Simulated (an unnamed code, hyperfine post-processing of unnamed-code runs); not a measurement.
# LiCrP2O7: paramagnetic NMR shifts, part 2 of 2

Aim: the shifts that the unpaired electrons of Cr give to the NMR lines of 7Li, 31P and 17O in LiCrP2O7 at 330 K.

DFT, r2SCAN, plane-wave PAW, default files, collinear spin, scalar-relativistic.

So far. Step 2 (Saturated spin state): Spin density in the bc plane of the conventional cell at fractional x = 0.002, with atoms of Cr and O and Li within 0.2 Å of it.

### 3. Spin flips

Above the ordering point the moments are not free: their couplings set the Weiss constant, which scales every shift. Reversing one ion measures these couplings, and shows at once how much of each shift that ion sends.

input.yaml reads:

```yaml
crystal:
  lattice:
    - [3.2456056616, -4.1632885001, 0.0]
    - [3.2456056616, 4.1632885001, 0.0]
    - [-1.9563065903, 0.0, 8.8015488997]
  atoms:
    - { symbol: Cr, position: [0.6714792698, 0.3241683158, 1.0005408805], spin: -2.4 }
    - { symbol: Cr, position: [0.3241683158, 0.6714792698, 0.5005408805], spin: 2.4 }
    - { symbol: P, position: [0.224045051, 0.2111853079, 0.7031415247] }
    - { symbol: P, position: [0.2111853079, 0.224045051, 0.2031415247] }
    - { symbol: P, position: [0.7703270018, 0.7904651168, 0.7978508615] }
    - { symbol: P, position: [0.7904651168, 0.7703270018, 0.2978508615] }
    - { symbol: O, position: [0.3617872529, 0.0397148988, 0.6115277391] }
    - { symbol: O, position: [0.1071634412, 0.391256884, 0.6097747149] }
    - { symbol: O, position: [0.3847932641, 0.3708533543, 0.8556394648] }
    - { symbol: O, position: [0.0397148988, 0.3617872529, 0.1115277391] }
    - { symbol: O, position: [0.391256884, 0.1071634412, 0.1097747149] }
    - { symbol: O, position: [0.3708533543, 0.3847932641, 0.3556394648] }
    - { symbol: O, position: [0.9880166109, 0.0151175509, 0.7526106106] }
    - { symbol: O, position: [0.0151175509, 0.9880166109, 0.2526106106] }
    - { symbol: O, position: [0.6186712476, 0.6301410824, 0.6433090312] }
    - { symbol: O, position: [0.6184076274, 0.946962064, 0.8898575735] }
    - { symbol: O, position: [0.8996227669, 0.6177103813, 0.8900095911] }
    - { symbol: O, position: [0.6301410824, 0.6186712476, 0.1433090312] }
    - { symbol: O, position: [0.946962064, 0.6184076274, 0.3898575735] }
    - { symbol: O, position: [0.6177103813, 0.8996227669, 0.3900095911] }
    - { symbol: Li, position: [0.7083685431, 0.3096879672, 0.4957820081] }
    - { symbol: Li, position: [0.3096879672, 0.7083685431, 0.9957820081] }
magnetization:
  spin_polarized: true
kpoints:
  mp_grid: { grid: [5, 5, 3] }
scf:
  lower_state_search: "off"
  occupations: { method: fermi_dirac, width: 0.02 }
hamiltonian:
  xc: r2scan
output:
  efg:
    contact_densities: true
    quadrupole_moments_barn: { Cr: -0.15, O: -0.02558, Li: -0.0401 }
  forces: false
```

Started as:

```sh
$ dft run input.yaml --threads 4 --pin off --max-ram 16384MiB --backend cpu --events-out ev --progress --plain --runs-dir out
```

The log of the run:

```text
[a pick of lines, long numbers rounded; other set-up, energy and force rows are left out]
[...]
atom   1  Cr V_zz =    +4.150260   η = 0.2658   by run symmetry: allowed   C_q = -15.0529 MHz
[...]
atom   2  Cr V_zz =    +4.150260   η = 0.2658   by run symmetry: allowed   C_q = -15.0529 MHz
[...]
atom   3  P  V_zz =    +6.122922   η = 0.0939   by run symmetry: allowed
[...]
atom   4  P  V_zz =    +6.122922   η = 0.0939   by run symmetry: allowed
[...]
atom   5  P  V_zz =    +6.495146   η = 0.0484   by run symmetry: allowed
[...]
atom   6  P  V_zz =    +6.495146   η = 0.0484   by run symmetry: allowed
[...]
atom   7  O  V_zz =   +10.441534   η = 0.3644   by run symmetry: allowed   C_q = -6.4583 MHz
[...]
atom   8  O  V_zz =   +10.095656   η = 0.5350   by run symmetry: allowed   C_q = -6.2444 MHz
[...]
atom   9  O  V_zz =   +10.538693   η = 0.5151   by run symmetry: allowed   C_q = -6.5184 MHz
[...]
atom  12  O  V_zz =   +10.538693   η = 0.5151   by run symmetry: allowed   C_q = -6.5184 MHz
[...]
atom  13  O  V_zz =   +15.694319   η = 0.1345   by run symmetry: allowed   C_q = -9.7073 MHz
[...]
atom  14  O  V_zz =   +15.694319   η = 0.1345   by run symmetry: allowed   C_q = -9.7073 MHz
[...]
atom  15  O  V_zz =   +10.513909   η = 0.5432   by run symmetry: allowed   C_q = -6.5031 MHz
[...]
atom  16  O  V_zz =   +10.320917   η = 0.4287   by run symmetry: allowed   C_q = -6.3837 MHz
[...]
atom  17  O  V_zz =    +9.888888   η = 0.5815   by run symmetry: allowed   C_q = -6.1165 MHz
[...]
atom  18  O  V_zz =   +10.513909   η = 0.5432   by run symmetry: allowed   C_q = -6.5031 MHz
[...]
atom  19  O  V_zz =   +10.320917   η = 0.4287   by run symmetry: allowed   C_q = -6.3837 MHz
[...]
atom  20  O  V_zz =    +9.888888   η = 0.5815   by run symmetry: allowed   C_q = -6.1165 MHz
[...]
atom  21  Li V_zz =    -0.091425   η = 0.8940   by run symmetry: allowed   C_q = +0.0886 MHz
[...]
atom  22  Li V_zz =    -0.091425   η = 0.8940   by run symmetry: allowed   C_q = +0.0886 MHz
[...]
```

Wall time 2.8 min (4 threads of Arm Neoverse V2, shared host); peak memory 2.3 GiB.

The parallel state has -18189.3042 eV at zero smearing. Each flip reverses one ion with all its periodic images. It gives an energy and, by half the change of the contact field, the share of that set of ions in each shift at 330 K (ppm; atoms of one site can get unlike shares):

| atom reversed | energy (eV) | change (meV) | Li | P(1) | P(2) | O(1) | O(2) | O(3) | O(4) |
| --- | --- | --- | --- | --- | --- | --- | --- | --- | --- |
| Cr1 | -18189.3004 | 3.9 | 2.0 / 233 | 2800 / 3740 | 2870 / 3430 | 343 / 2810 | -1340 / -82 | 154 / 687 | 591 / 663 |

In mean-field theory Θ = ΔE (S + 1) / (6 S k_B): Θ = 13 K. Couplings between an ion and its own images are missing, and in this cell images lie no farther than 1.2 times the shortest distance between magnetic ions, so couplings that may matter are lost and this Θ is not relied on. Θ = 0 is used for the shifts.

### 4. Other levels of theory

Spin transfer to the ligands hangs on how far the functional delocalises the open shell, so other levels show how much the fields depend on it.

Contact fields (T) with all moments parallel; times on 4 threads of Arm Neoverse V2, shared host. Each level takes the cutoff that its files ask for.

| level | moment (μB) | time | Li | P(1) | P(2) | O(1) | O(2) | O(3) |
| --- | --- | --- | --- | --- | --- | --- | --- | --- |
| r2SCAN | 6.00 | 95 s | 0.0694 | 1.93 | 1.86 | 0.929 | -0.418 | 0.248 |
| PBEsol +U Cr 4.5 eV | 6.00 | 41 s | 0.0671 | 1.58 | 1.57 | -0.622 | -1.34 | -1.02 |
| LDA +U Cr 4.5 eV | 6.00 | 40 s | 0.0731 | 1.52 | 1.52 | -0.778 | -1.47 | -1.16 |

### 5. Scaling to the paramagnet

The shift is δ = B · g μB (S + 1) / (3 k_B (T − Θ)) with g = 2; at 330 K and Θ = 0 K one tesla gives 3392 ppm. The anisotropy is a sum over point dipoles on the Cr ions, scaled alike; on atoms bound to Cr, spin in their own p shell adds an anisotropy that this leaves out.

| site | nucleus | δ_iso (ppm) | with the calculated Θ | reduced anisotropy (ppm) | asymmetry |
| --- | --- | --- | --- | --- | --- |
| Li | 7Li | 235 | 245 | -483 | 0.28 |
| P(1) | 31P | 6540 | 6800 | -289 | 0.65 |
| P(2) | 31P | 6300 | 6550 | -295 | 0.51 |
| O(1) | 17O | 3150 | 3280 | 2330 | 0.18 |
| O(2) | 17O | -1420 | -1470 | 1970 | 0.06 |
| O(3) | 17O | 841 | 874 | 2460 | 0.06 |
| O(4) | 17O | 1250 | 1300 | -408 | 0.71 |
| O(5) | 17O | 843 | 877 | 2420 | 0.07 |
| O(6) | 17O | 2770 | 2870 | 2250 | 0.20 |
| O(7) | 17O | -1070 | -1120 | 1740 | 0.07 |

The reduced anisotropy is δ_zz − δ_iso, with zz the principal value farthest from δ_iso. The Weiss constant adds its own doubt: exchange couplings from semilocal functionals can miss even their sign, and a Θ lower by 100 K would lower every shift by 23 %.

31P MAS at 7.05 T (121.6 MHz), 60 kHz, 330 K; contact and dipolar shift alone, no orbital or quadrupolar part; lines under 1.5 % of the strongest are left out. NMR lines, with heights relative to the strongest:

| position (ppm) | label | intensity |
| --- | --- | --- |
| 5806.4 | P(2) -1 | 2.5 |
| 6047.3 | P(1) -1 | 2.6 |
| 6299.7 | P(2) centre | 100 |
| 6540.6 | P(1) centre | 100 |
| 6793.1 | P(2) +1 | 2.8 |
| 7033.9 | P(1) +1 | 2.8 |

17O MAS at 7.05 T (40.7 MHz), 60 kHz, 330 K; contact and dipolar shift alone, no orbital or quadrupolar part; lines under 1.5 % of the strongest are left out. Lines of the NMR spectrum (strongest = 100):

| position (ppm) | label | intensity |
| --- | --- | --- |
| -2892.9 | O(2) -1 | 12 |
| -2546.8 | O(7) -1 | 10 |
| -1419.0 | O(2) centre | 78 |
| -1072.9 | O(7) centre | 82 |
| -633.2 | O(3) -1 | 18 |
| -630.5 | O(5) -1 | 17 |
| 54.9 | O(2) +1 | 8.1 |
| 401.0 | O(7) +1 | 6.8 |
| 840.7 | O(3) centre | 67 |
| 843.4 | O(5) centre | 68 |
| 1254.4 | O(4) centre | 100 |
| 1292.0 | O(6) -1 | 15 |
| 1528.8 | O(2) +2 | 2.6 |
| 1679.1 | O(1) -1 | 16 |
| 1874.9 | O(7) +2 | 2.0 |
| 2314.6 | O(3) +1 | 11 |
| 2317.3 | O(5) +1 | 10 |
| 2765.9 | O(6) centre | 71 |
| 3153.0 | O(1) centre | 69 |
| 3788.5 | O(3) +2 | 4.3 |
| 3791.2 | O(5) +2 | 4.1 |
| 4239.8 | O(6) +1 | 10 |
| 4626.9 | O(1) +1 | 10 |
| 5713.7 | O(6) +2 | 3.5 |
| 6100.8 | O(1) +2 | 3.8 |

### 6. Outcome

```yaml
spin_of_cr: 1.50
weiss_constant_mean_field_rough_not_used: 13 K
7li_contact_shift_at_330_k_theta_0_k: 235 ppm
31p_contact_shift_at_330_k_theta_0_k: 6540, 6300 ppm
17o_contact_shift_at_330_k_theta_0_k: 3150, -1420, 841, 1250, 843, 2770, -1070 ppm
```

In words: At 330 K the Cr moments shift 7Li on Li by 235 ppm, 31P on P(1) by 6540 ppm, 31P on P(2) by 6300 ppm, 17O on O(1) by 3150 ppm, 17O on O(2) by -1420 ppm and 17O on O(3) by 841 ppm, scaled with a pure Curie law. No measured Weiss constant is at hand, and the one from single flips is too rough to scale with, so the shifts are given for a pure Curie law; each 30 K of Θ would move them by about 9 %. The calculated Θ of 13 K would multiply them by 1.04. Over the levels shown that keep the moment, the field at Li runs from 0.0671 T (PBEsol +U Cr 4.5 eV) to 0.0731 T (LDA +U Cr 4.5 eV); among the sites in the table it changes sign at O(1) and O(3). On O(1) and O(3) the levels differ even in sign, so neither size nor sign of that shift is settled. 1 further run of this session (trial settings, or flips that did not finish) is not shown. All this holds only well above the ordering temperature and the strongest exchange, neither of which is computed. The orbital (chemical) shift and the pseudocontact shift from g anisotropy are not included. For anions bound to the magnetic ion the point-dipole anisotropy lacks the spin in their own p orbitals, and their lines are broad and relax fast. On O(3) and O(5) total and valence fields differ by over a quarter of the total (by up to 0.78 times the total); that core part hangs on the functional and on the program's treatment of the cores, and where it exceeds the total neither size nor sign of the shift is settled. The dipole sum is for a spherical crystallite; bulk susceptibility, which broadens real lines, and quadrupolar couplings are left out.

[Logs are printed without paths, hosts, clocks, repeated set-up lines and the standing remarks that a program may print on its own settings, such as how far it seeks lower states.]

[Hosts, paths, dates, database ids (printed as entryN), source tags and the programs' standing remarks are cut or masked in the printed files.]
